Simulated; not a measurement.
# BeSe (F-43m): thermal expansion under pressure

Wanted: expansion, heat capacity and stiffness of BeSe along isobars.

Program: an electronic-structure code. Level of theory: DFT RPBE, scalar-relativistic, plane waves, PAW. Results are calculated unless marked as measured.

The database entry behind the starting cell differs from later determinations by our own check (about 1.3 % short), so it need not match the best structure at ambient conditions.

## Step 1: Set-up

It takes space group F-43m (No. 216, cubic). The conventional cell has a = 5.070 Å, b = 5.070 Å, c = 5.070 Å, α = 90.00°, β = 90.00°, γ = 90.00°. Be has 4 Se at 2.20 Å nearest. Se has 4 Be at 2.20 Å nearest. Farther neighbours and most contacts between anions are not listed.

## Step 2: Probe on a coarse mesh

A cheap single point shows whether the cell is a metal or an insulator and how far it is from rest; that sets the k-mesh and the occupations of what follows.

input.yaml reads:

```yaml
crystal:
  lattice:
    - [0.0, 2.535, 2.535]
    - [2.535, 0.0, 2.535]
    - [2.535, 2.535, 0.0]
  atoms:
    - { symbol: Be, position: [0.0, 0.0, 0.0] }
    - { symbol: Se, position: [0.25, 0.25, 0.25] }
kpoints:
  mp_grid: { grid: [6, 6, 6] }
hamiltonian:
  xc: rpbe
scf:
  occupations: { method: gaussian, width: 0.1 }
output:
  forces: true
  stress: true
  eigenvalues: true
```

Command:

```console
$ dft run input.yaml --threads 4 --pin off --max-ram 8192MiB --backend cpu --events-out ev --progress --plain --runs-dir out
```

Numbers of over 12 decimals in the logs are rounded to 6 here.

The program printed:

```text
Engine: dft, x86_64-unknown-linux-gnu
Pseudopotentials: kind: paw
Pseudopotential: Be, paw, valence charge 2, recommended cutoff 420 eV (normal), Be.paw
Pseudopotential: Se, paw, valence charge 16, recommended cutoff 420 eV (normal), Se.paw
Functional definition: RPBE
  parameter kappa = 0.804
  parameter beta = 0.066725
  exchange = rpbe_x(kappa = kappa, mu = beta*pi^2/3)
  correlation = pbe_c(beta = beta)
Crystal: 2 atoms, lattice volume = 32.581 Å³
Basis set: ecut = 420 eV, 609 PW (Γ), exchange–correlation on 48×48×48 points (8 copies of the dense FFT grid, shifted against one another)
Bands: 13, of which v1, the nominal top of the filled ones, is band 9 counted from 1 (8 counted from 0)
Symmetry: 24 space group operations
Space group: F-43m (ITA 216), of the structure as read, at distance tolerance 3.2e-5 Å
k-points: 16 of 216 (time reversal used)
Non-local potential: Be, projectors of the file, l = 0: 2, l = 1: 2, l = 2: 1
Non-local potential: Se, projectors of the file, l = 0: 2, l = 1: 2, l = 2: 3, l = 3: 1
PAW form: soft (Blöchl's): semilocal exchange-correlation on the pseudo side does not see the compensation charge
PAW frozen core: Be, regenerated for the run's functional, and the local potential with it (the file was generated under x = pbe(κ = 0.804, μ = 0.219515), c = pbe(β = 0.066725))
PAW frozen core: Se, regenerated for the run's functional, and the local potential with it (the file was generated under x = pbe(κ = 0.804, μ = 0.219515), c = pbe(β = 0.066725))
PAW one-centre angular grid: Be, 110 points (default); XC on 64 Gauss nodes
PAW one-centre angular grid: Se, 590 points (default); XC on 64 Gauss nodes
Initial density: superposition of atomic densities (neutral atoms: chi_scale 0, normalization atom), corrected by the library's trained network
Initial wavefunctions: pseudopotential atomic-orbital guess
Functional: x = rpbe, c = pbe(β = 0.066725)
SCF iter   1: F=—  HF=-5570.300093 eV  |F-HF|=—  |Δ(HF+E_count)|=         —  Δρ=1.72e-3  dr2=5.77e-4  ethr=1.77e-3  ⟨swp⟩=5.2  Hψ=1230  notcnv=0
preconditioner: auto → none  [insulator: Δε(μ)=2.627 eV  Ē_g=12.467 eV  σ=0.100 eV  W_gap=1.00  n_scr=8 (ndim 8)  ℏωp=18.4 eV  f_vac=0.008  D(μ)=0.00/eV (n_scr^D=0)  ε∞_Penn≈3.2]
SCF iter   2: F=—  HF=-5570.300137 eV  |F-HF|=—  |Δ(HF+E_count)|=   4.45e-5  Δρ=1.09e-3  dr2=1.99e-4  ethr=3.21e-6  ⟨swp⟩=2.0  Hψ=479  notcnv=0
SCF iter   3: F=—  HF=-5570.300180 eV  |F-HF|=—  |Δ(HF+E_count)|=   4.33e-5  Δρ=4.26e-4  dr2=2.87e-5  ethr=1.11e-6  ⟨swp⟩=2.1  Hψ=269  notcnv=0
SCF iter   4: F=—  HF=-5570.300245 eV  |F-HF|=—  |Δ(HF+E_count)|=   6.47e-5  Δρ=7.41e-5  dr2=2.68e-6  ethr=1.59e-7  ⟨swp⟩=2.0  Hψ=265  notcnv=0
iter 5 did not close the SCF: its close was put off for the readings that it lacked (scf_convergence_deferred on its scf_iter line)
SCF iter   5: F=-5570.300245 eV  HF=-5570.300245 eV  |F-HF|=6.19e-9  |Δ(HF+E_count)|=   4.30e-7  Δρ=1.17e-5  dr2=4.24e-8  ethr=1.49e-8  ⟨swp⟩=2.0  Hψ=272  notcnv=0
SCF iter   6: F=-5570.300245 eV  HF=-5570.300245 eV  |F-HF|=3.71e-10  |Δ(HF+E_count)|=   2.01e-8  Δρ=3.48e-6  dr2=4.16e-9  ethr=2.36e-10  ⟨swp⟩=2.2  Hψ=720  notcnv=0
SCF 1 converged in 6 iterations: F = -5570.300245 eV  dr2 = 4.16e-9
  greatest PAW one-centre occupation: 1.000 electrons in one spin orbital (limit 2), on the Se atom at site 1 (counted from 0), in its partial waves of l = 2
SCF converged after 6 iterations
Free energy (F): -5570.300245 eV
Harris-Foulkes:  -5570.300245 eV  (|F-HF|=3.71e-10)
Internal energy: -5570.300245 eV  (E = F + TS)
E sigma→0 (E₀):  -5570.300245 eV
Fermi energy:    8.967574 eV
--- Per-component energies (eV) ---
  E_band       = -372.716092
  E_kinetic    = 140.534551
  E_local      = -2478.657399  (includes V_loc(G=0)·N_el)
  E_nonlocal   = -593.788384
  E_hartree    = 1229.032695
  E_xc         = -124.885464
  E_vxc        = -119.890900  (∫ρ·V_xc dr)
  E_paw        = -1976.539907  (= ΣΔE_a)
  E_vpaw       = 221.019198  (= ΣTr[D̂ρ^β])
  E_aug_tail   = -0.000578  (compensation charges beyond the density's cutoff)
  E_ewald      = -1765.714693
  E_core_change = -0.281065  (= ΣΔE_core)
  E_smearing   = -0.000000  (= −TS)
  E_closure    = 0.000000  (closes the sum)
  Σ components = -5570.300245   (vs F -5570.300245, Δ=0.00e0)
--- Forces (eV/Å), atoms counted from 1 ---
  atom   1  Be     0.00000000    -0.00000000     0.00000000
  atom   2  Se    -0.00000000    -0.00000000     0.00000000
  max |Σ_I F_I| component: 3.22e-16 eV/Å
--- Stress (GPa, compression-positive) ---
        7.581903      -0.000000      -0.000000
       -0.000000       7.581903       0.000000
       -0.000000       0.000000       7.581903
  P = ⅓ Tr σ = 7.5819 GPa (75.819 kbar)
--- Band table (eV; the first three rows and the last of 16) ---
  k-point 0: bands = [... 5 lower, -6.4160, 7.6488, 7.6488, 7.6488, 12.4813, 12.7078, 12.7078, 12.7078]
  k-point 1: bands = [... 5 lower, -6.1295, 5.5667, 7.2821, 7.2821, 12.4364, 13.2935, 13.2935, 14.8829]
  k-point 2: bands = [... 5 lower, -5.4241, 2.8686, 6.7317, 6.7317, 12.2847, 13.7547, 13.7547, 17.4782]
  k-point 15: bands = [... 5 lower, -4.4265, 2.7599, 4.0468, 4.3182, 12.3489, 13.6848, 16.8736, 17.5857]
```

Run time: 1.4 s. Hardware: 4 threads of Intel Xeon Platinum 8488C (Sapphire Rapids), shared host; peak memory 0.34 GiB.

A gap read on the k-mesh alone can miss the band edges.

Numbers from this step:

| Quantity | Value |
| --- | --- |
| pressure | 7.582 GPa |
| gap on the k-mesh | 2.638 eV |
| volume per atom | 16.29 Å³ |

The start is under 7.6 GPa at this level and looks like an insulator or semiconductor on this mesh.

## Step 3: Relaxation

Phonons are second derivatives about a minimum, so cell and atoms are relaxed first, inside the symmetry of the start.

input.yaml, the sections that differ from step 2:

```yaml
kpoints:
  mp_grid: { grid: [8, 8, 8] }
scf:
  occupations: { method: gaussian, width: 0.02 }
output:
  forces: true
  stress: true
  eigenvalues: true
  write_density: true
  write_potential: true
  elf: true
  volumetric_format: npy
relax:
  adjacent_minimum: "off"
  f_tol: 0.005
  max_steps: 80
  cell: { stress_tol: 0.05 }
# crystal, hamiltonian: as in step 2
```

The program printed:

```text
[...]
Crystal: 2 atoms, lattice volume = 32.581 Å³
Basis set: ecut = 420 eV, 609 PW (Γ), exchange–correlation on 48×48×48 points (8 copies of the dense FFT grid, shifted against one another)
Bands: 13, of which v1, the nominal top of the filled ones, is band 9 counted from 1 (8 counted from 0)
Symmetry: 24 space group operations
[...]
k-points: 29 of 512 (time reversal used)
[...]
SCF iter   1: F=—  HF=-5570.304216 eV  |F-HF|=—  |Δ(HF+E_count)|=         —  Δρ=1.71e-3  dr2=5.22e-4  ethr=1.77e-3  ⟨swp⟩=6.3  Hψ=2372  notcnv=0
[...]
SCF iter   6: F=-5570.304389 eV  HF=-5570.304389 eV  |F-HF|=6.44e-10  |Δ(HF+E_count)|=   1.71e-8  Δρ=2.66e-6  dr2=2.41e-9  ethr=2.23e-10  ⟨swp⟩=4.9  Hψ=1909  notcnv=0
SCF 1 converged in 6 iterations: F = -5570.304389 eV  dr2 = 2.41e-9
[...]
relax step   1: F+E_penalty+E_count = -5570.30438904 eV  Δ(F+E_penalty+E_count) = +0.000e0 eV  max|allowed force component| = 2.290e-16 eV/Å  Δτ_max = 0.0000 Å  P = +7.537 GPa  Ω = 32.581 Å³  (6 SCF iters, dr2 threshold 1.00e-7 eV, accepted)
Crystal: 2 atoms, lattice volume = 34.838 Å³
Basis set: ecut = 420 eV, 701 PW (Γ), exchange–correlation on 48×48×48 points (8 copies of the dense FFT grid, shifted against one another)
[...]
iter 1 solved again at ethr=6.25e-5 eV; its pass at ethr=3.10e-3 eV (dr2=1.13e-2 eV) is discarded
[...]
SCF iter   6: F=-5570.366893 eV  HF=-5570.366893 eV  |F-HF|=4.69e-9  |Δ(HF+E_count)|=   1.17e-6  Δρ=2.43e-6  dr2=1.44e-9  ethr=1.11e-9  ⟨swp⟩=10.7  Hψ=3335  notcnv=0
SCF 2 converged in 6 iterations: F = -5570.366893 eV  dr2 = 1.44e-9
relax step   2: F+E_penalty+E_count = -5570.36689346 eV  Δ(F+E_penalty+E_count) = -6.250e-2 eV  max|allowed force component| = 5.970e-17 eV/Å  Δτ_max = 0.0000 Å  P = +1.670 GPa  Ω = 34.838 Å³  energy of the carried Pulay correction = -1.896e-4 eV  (6 SCF iters, dr2 threshold 2.00e-7 eV, accepted)
Crystal: 2 atoms, lattice volume = 35.538 Å³
Basis set: ecut = 420 eV, 725 PW (Γ), exchange–correlation on 48×48×48 points (8 copies of the dense FFT grid, shifted against one another)
[...]
SCF iter   5: F=-5570.370854 eV  HF=-5570.370854 eV  |F-HF|=1.09e-7  |Δ(HF+E_count)|=   7.24e-7  Δρ=1.25e-5  dr2=3.92e-8  ethr=1.11e-9  ⟨swp⟩=10.3  Hψ=3305  notcnv=0
SCF 3 converged in 5 iterations: F = -5570.370854 eV  dr2 = 3.92e-8
relax step   3: F+E_penalty+E_count = -5570.37085399 eV  Δ(F+E_penalty+E_count) = -3.961e-3 eV  max|allowed force component| = 1.104e-16 eV/Å  Δτ_max = 0.0000 Å  P = +0.191 GPa  Ω = 35.538 Å³  energy of the carried Pulay correction = -2.459e-4 eV  (5 SCF iters, dr2 threshold 2.00e-7 eV, accepted)
[...]
relax step   4: F+E_penalty+E_count = -5570.37090378 eV  Δ(F+E_penalty+E_count) = -4.979e-5 eV  max|allowed force component| = 1.023e-16 eV/Å  Δτ_max = 0.0000 Å  P = +0.006 GPa  Ω = 35.631 Å³  energy of the carried Pulay correction = -2.532e-4 eV  (3 SCF iters, dr2 threshold 9.07e-8 eV, accepted)
Basis set: ecut = 420 eV, 725 PW (Γ), exchange–correlation on 50×50×50 points (8 copies of the dense FFT grid, shifted against one another)
[...]
SCF iter   8: F=-5570.371230 eV  HF=-5570.371230 eV  |F-HF|=3.64e-12  |Δ(HF+E_count)|=  8.19e-11  Δρ=6.36e-8  dr2=2.61e-12  ethr=1.00e-12  ⟨swp⟩=5.0  Hψ=1379  notcnv=0
SCF 5 converged in 8 iterations: F = -5570.371230 eV  dr2 = 2.61e-12
relax step   5: F+E_penalty+E_count = -5570.37122980 eV  Δ(F+E_penalty+E_count) = -3.260e-4 eV  max|allowed force component| = 7.561e-17 eV/Å  Δτ_max = 0.0000 Å  P = +0.014 GPa  Ω = 35.631 Å³  stress off target by 1.44e-2 GPa  SCF on the basis re-selected at this cell (its energy is not comparable with the rows above)  (8 SCF iters)
basis re-selected at this cell: Δ(F+E_penalty+E_count) = -3.260e-4 eV, ΔP = +0.008 GPa vs the last step (what re-selecting the basis moved, of the pressure what is left beyond the Pulay correction that the steps carried, after the strain that the cell walked since its last selection, with what the two solves' SCF thresholds leave and, on support functions, any second-order correction that the steps lacked; it is no measure of the basis error at this ecutwfc). The dense FFT grid was sized anew with the basis: this SCF ran on 25×25×25 points, the steps before it on 24×24×24, so part of this shift can come from that change (see relax.cell in the input reference). [rest of the remark cut]
SCF converged after 8 iterations
Free energy (F): -5570.371230 eV
[...]
Internal energy: -5570.371230 eV  (E = F + TS)
E sigma→0 (E₀):  -5570.371230 eV
Fermi energy:    7.898306 eV
[...]
--- Stress (GPa, compression-positive) ---
        0.014379       0.000000      -0.000000
       -0.000000       0.014379       0.000000
       -0.000000       0.000000       0.014379
  P = ⅓ Tr σ = 0.0144 GPa (0.144 kbar)
--- Band table (eV; the first three rows and the last of 29) ---
  k-point 0: bands = [... 5 lower, -7.0057, 6.4767, 6.4767, 6.4767, 10.6490, 11.5507, 11.5507, 11.5507]
  k-point 1: bands = [... 5 lower, -6.8630, 5.2345, 6.2829, 6.2829, 10.9792, 11.8785, 11.8785, 12.4882]
  k-point 2: bands = [... 5 lower, -6.4770, 3.2542, 5.8971, 5.8971, 10.9043, 12.4054, 12.4054, 14.6115]
  k-point 28: bands = [... 5 lower, -5.3258, 2.2514, 2.9384, 3.4263, 12.6771, 13.5420, 13.9583, 14.2626]
--- Relaxed structure (4 steps of the walk, 4 accepted, 1 SCFs on fresh bases) ---
  F+E_penalty+E_count = -5570.37122980 eV   max|allowed force component| = 7.561e-17 eV/Å   (the final SCF, on the basis selected at the relaxed cell)
  cell:  # Å, volume = 35.6305 Å³
    - [0, 2.611745, 2.611745]
    - [2.611745, 0, 2.611745]
    - [2.611745, 2.611745, 0]
  atoms:
    - { symbol: Be, position: [0, 0, 0] }
    - { symbol: Se, position: [0.250000, 0.250000, 0.250000] }
```

It took 2.5 s on 4 threads; peak memory 0.4 GiB; 8.2 s of CPU time.

Relaxation path:

```
step  energy less that of the first step (eV)  largest force component (eV/Å)  pressure (GPa)  volume (Å³)
   1                                   0.0000                          0.0000            7.54        32.58
   2                                  -0.0625                          0.0000            1.67        34.84
   3                                  -0.0665                          0.0000            0.19        35.54
   4                                  -0.0665                          0.0000            0.01        35.63
  5*                                  -0.0668                          0.0000            0.01        35.63
```

Relaxation steps marked * repeat the geometry before them on a plane-wave basis chosen anew for their cell, so energy and pressure can jump there.

The run keeps the 24 symmetry operations that it works with, so distortions that break them were not tested.

```
conventional cell, symmetrised  before  after  change
                         a (Å)   5.070  5.223  +3.0 %
                         b (Å)   5.070  5.223  +3.0 %
                         c (Å)   5.070  5.223  +3.0 %
              volume (Å³/atom)   16.29  17.82  +9.4 %
```

Final coordinates:

```xyz
2
Lattice="0.0000 2.6117 2.6117 2.6117 0.0000 2.6117 2.6117 2.6117 0.0000" Properties=species:S:1:pos:R:3 pbc="T T T"
Be    0.0000    0.0000    0.0000
Se    1.3059    1.3059    1.3059
```

This step gave:

- pressure: 0.01438 GPa
- gap on the k-mesh: 2.843 eV
- volume per atom: 17.82 Å³

ELF in the ac plane of a cell with a along [110], b along [-110] and c along [001] of the cube at fractional y = 0.000, with atoms of Be and Se within 0.2 Å of it. It is the smooth field of the valence electrons, not physical close to the nuclei.

Values, 8 rows by 16 columns, each cell a mean:
```
0.15 0.68 0.84 0.78 0.76 0.83 0.80 0.31 0.15 0.68 0.84 0.78 0.76 0.83 0.80 0.31
0.36 0.77 0.81 0.49 0.37 0.74 0.82 0.52 0.36 0.77 0.81 0.49 0.37 0.74 0.82 0.52
0.14 0.52 0.72 0.57 0.49 0.70 0.64 0.26 0.14 0.52 0.72 0.57 0.49 0.70 0.64 0.26
0.03 0.18 0.50 0.69 0.71 0.59 0.30 0.06 0.03 0.18 0.50 0.69 0.71 0.59 0.30 0.06
0.03 0.03 0.08 0.20 0.23 0.12 0.04 0.03 0.03 0.03 0.08 0.20 0.23 0.12 0.04 0.03
0.13 0.09 0.04 0.02 0.02 0.03 0.07 0.12 0.13 0.09 0.04 0.02 0.02 0.03 0.07 0.12
0.27 0.19 0.09 0.04 0.03 0.07 0.16 0.25 0.27 0.19 0.09 0.04 0.03 0.07 0.16 0.25
0.03 0.18 0.37 0.39 0.39 0.39 0.27 0.06 0.03 0.18 0.37 0.39 0.39 0.39 0.27 0.06
```
Columns run along a (7.4 Å), rows up along c (5.2 Å), edges of the conventional cell, whose origin can differ from the input's. Atoms in or near the plane, at fractional coordinates: Be at (0.50, 0.00), Be at (0.00, 0.00), Se at (0.75, 0.75), Se at (0.25, 0.75).

Valence density in the ac plane of a cell with a along [110], b along [-110] and c along [001] of the cube at fractional y = 0.000, with atoms of Be and Se within 0.2 Å of it. It is the smooth field of the valence electrons, not physical close to the nuclei.

Ten steps, logarithmic in the rise over the least value, from '_' (0 e/Å³) to '@' (34 e/Å³), each cell a mean:
```
__..................____................__
__....::--==--::....__....::--====--::....
__..::--##%%##--::..____..::++%%%%++::..__
____..==%%@@%%==..______..::**@@@@**::..__
____..::++##++::..________::==****==::____
______..::--::..__________..::::::::..____
________......______________........______
__________________________________________
__________________________________________
__________________________________________
__________________________________________
__________________________________________
__________________________________________
__________________________________________
```
Columns run along a (7.4 Å), rows up along c (5.2 Å), edges of the conventional cell, whose origin can differ from the input's. Atoms in or near the plane, at fractional coordinates: Be at (0.50, 0.00), Be at (0.00, 0.00), Se at (0.75, 0.75), Se at (0.25, 0.75).

Electrostatic potential energy in the ac plane of a cell with a along [110], b along [-110] and c along [001] of the cube at fractional y = 0.000, with atoms of Be and Se within 0.2 Å of it. With pseudopotentials it is smooth inside the atoms' cores, unlike the true potential.

Values in eV, 8 rows by 16 columns, each cell a mean:
```
-19  -5   2  -4  -5   0   0 -16 -19  -5   2  -4  -5   0   0 -16
  6   5  -9  -4  -2 -10   1   6   6   5  -9  -4  -2 -10   1   6
 10   7  -7  -7  -5 -10   3  10  10   7  -7  -7  -5 -10   3  10
 11  10   7   1   0   5   9  11  11  10   7   1   0   5   9  11
 11  11  11  10  10  11  11  11  11  11  11  10  10  11  11  11
 10  10  11  11  11  11  11  10  10  10  11  11  11  11  11  10
  2   6   9  11  11  10   8   3   2   6   9  11  11  10   8   3
-24  -8   6   9   9   8  -1 -21 -24  -8   6   9   9   8  -1 -21
```
Columns run along a (7.4 Å; values clipped at the 3rd and 97th percentile), rows up along c (5.2 Å), edges of the conventional cell, whose origin can differ from the input's. Atoms in or near the plane, at fractional coordinates: Be at (0.50, 0.00), Be at (0.00, 0.00), Se at (0.75, 0.75), Se at (0.25, 0.75).

The relaxation ends with a pressure of 0.01 GPa.

## Step 4: A second relaxation

The relaxation is run once more from where the first one ended, as the script does after a large change of volume or of the gap, with mesh and occupations reviewed.

input.yaml, the sections that differ from step 3:

```yaml
crystal:
  lattice:
    - [0.0, 2.6117445385, 2.6117445385]
    - [2.6117445385, 0.0, 2.6117445385]
    - [2.6117445385, 2.6117445385, 0.0]
  atoms:
    - { symbol: Be, position: [0.0, 0.0, 0.0] }
    - { symbol: Se, position: [0.25, 0.25, 0.25] }
output:
  forces: true
  stress: true
  eigenvalues: true
# kpoints, hamiltonian, scf, relax: as in step 3
```

The program printed:

```text
[...]
Crystal: 2 atoms, lattice volume = 35.631 Å³
Basis set: ecut = 420 eV, 725 PW (Γ), exchange–correlation on 50×50×50 points (8 copies of the dense FFT grid, shifted against one another)
Bands: 13, of which v1, the nominal top of the filled ones, is band 9 counted from 1 (8 counted from 0)
Symmetry: 24 space group operations
[...]
k-points: 29 of 512 (time reversal used)
[...]
k-point 28: bands = [... 5 lower, -5.3259, 2.2514, 2.9384, 3.4263, 12.6770, 13.5420, 13.9583, 14.2625]
--- Relaxed structure (1 steps of the walk, 1 accepted, 1 SCFs on fresh bases) ---
[...]
cell:  # Å, volume = 35.6305 Å³
    - [0.0, 2.6117445385, 2.6117445385]
    - [2.6117445385, 0.0, 2.6117445385]
    - [2.6117445385, 2.6117445385, 0.0]
  atoms:
    - { symbol: Be, position: [0.0, 0.0, 0.0] }
    - { symbol: Se, position: [0.25, 0.25, 0.25] }
[key lines of the parts left out:]
SCF converged after 4 iterations
Free energy (F): -5570.371230 eV
Fermi energy:    7.898301 eV
P = ⅓ Tr σ = 0.0144 GPa (0.144 kbar)
```

Run time: 0.83 s. Hardware: 4 threads; peak memory 0.39 GiB.

Little changed from the start: no atom moved by 0.005 Å and no cell edge by 0.1 %.

This step gave:

* pressure: 0.01439 GPa

[end of part 1 of 4]

[Logs are printed without paths, hosts, clocks, repeated set-up lines and the standing remarks that a program may print on its own settings, such as how far it seeks lower states.]

[Hosts, paths, dates, database ids (printed as entryN), source tags and the programs' standing remarks are cut or masked in the printed files.]

[A step with changed settings may run another functional than the one named; its input shows which.]
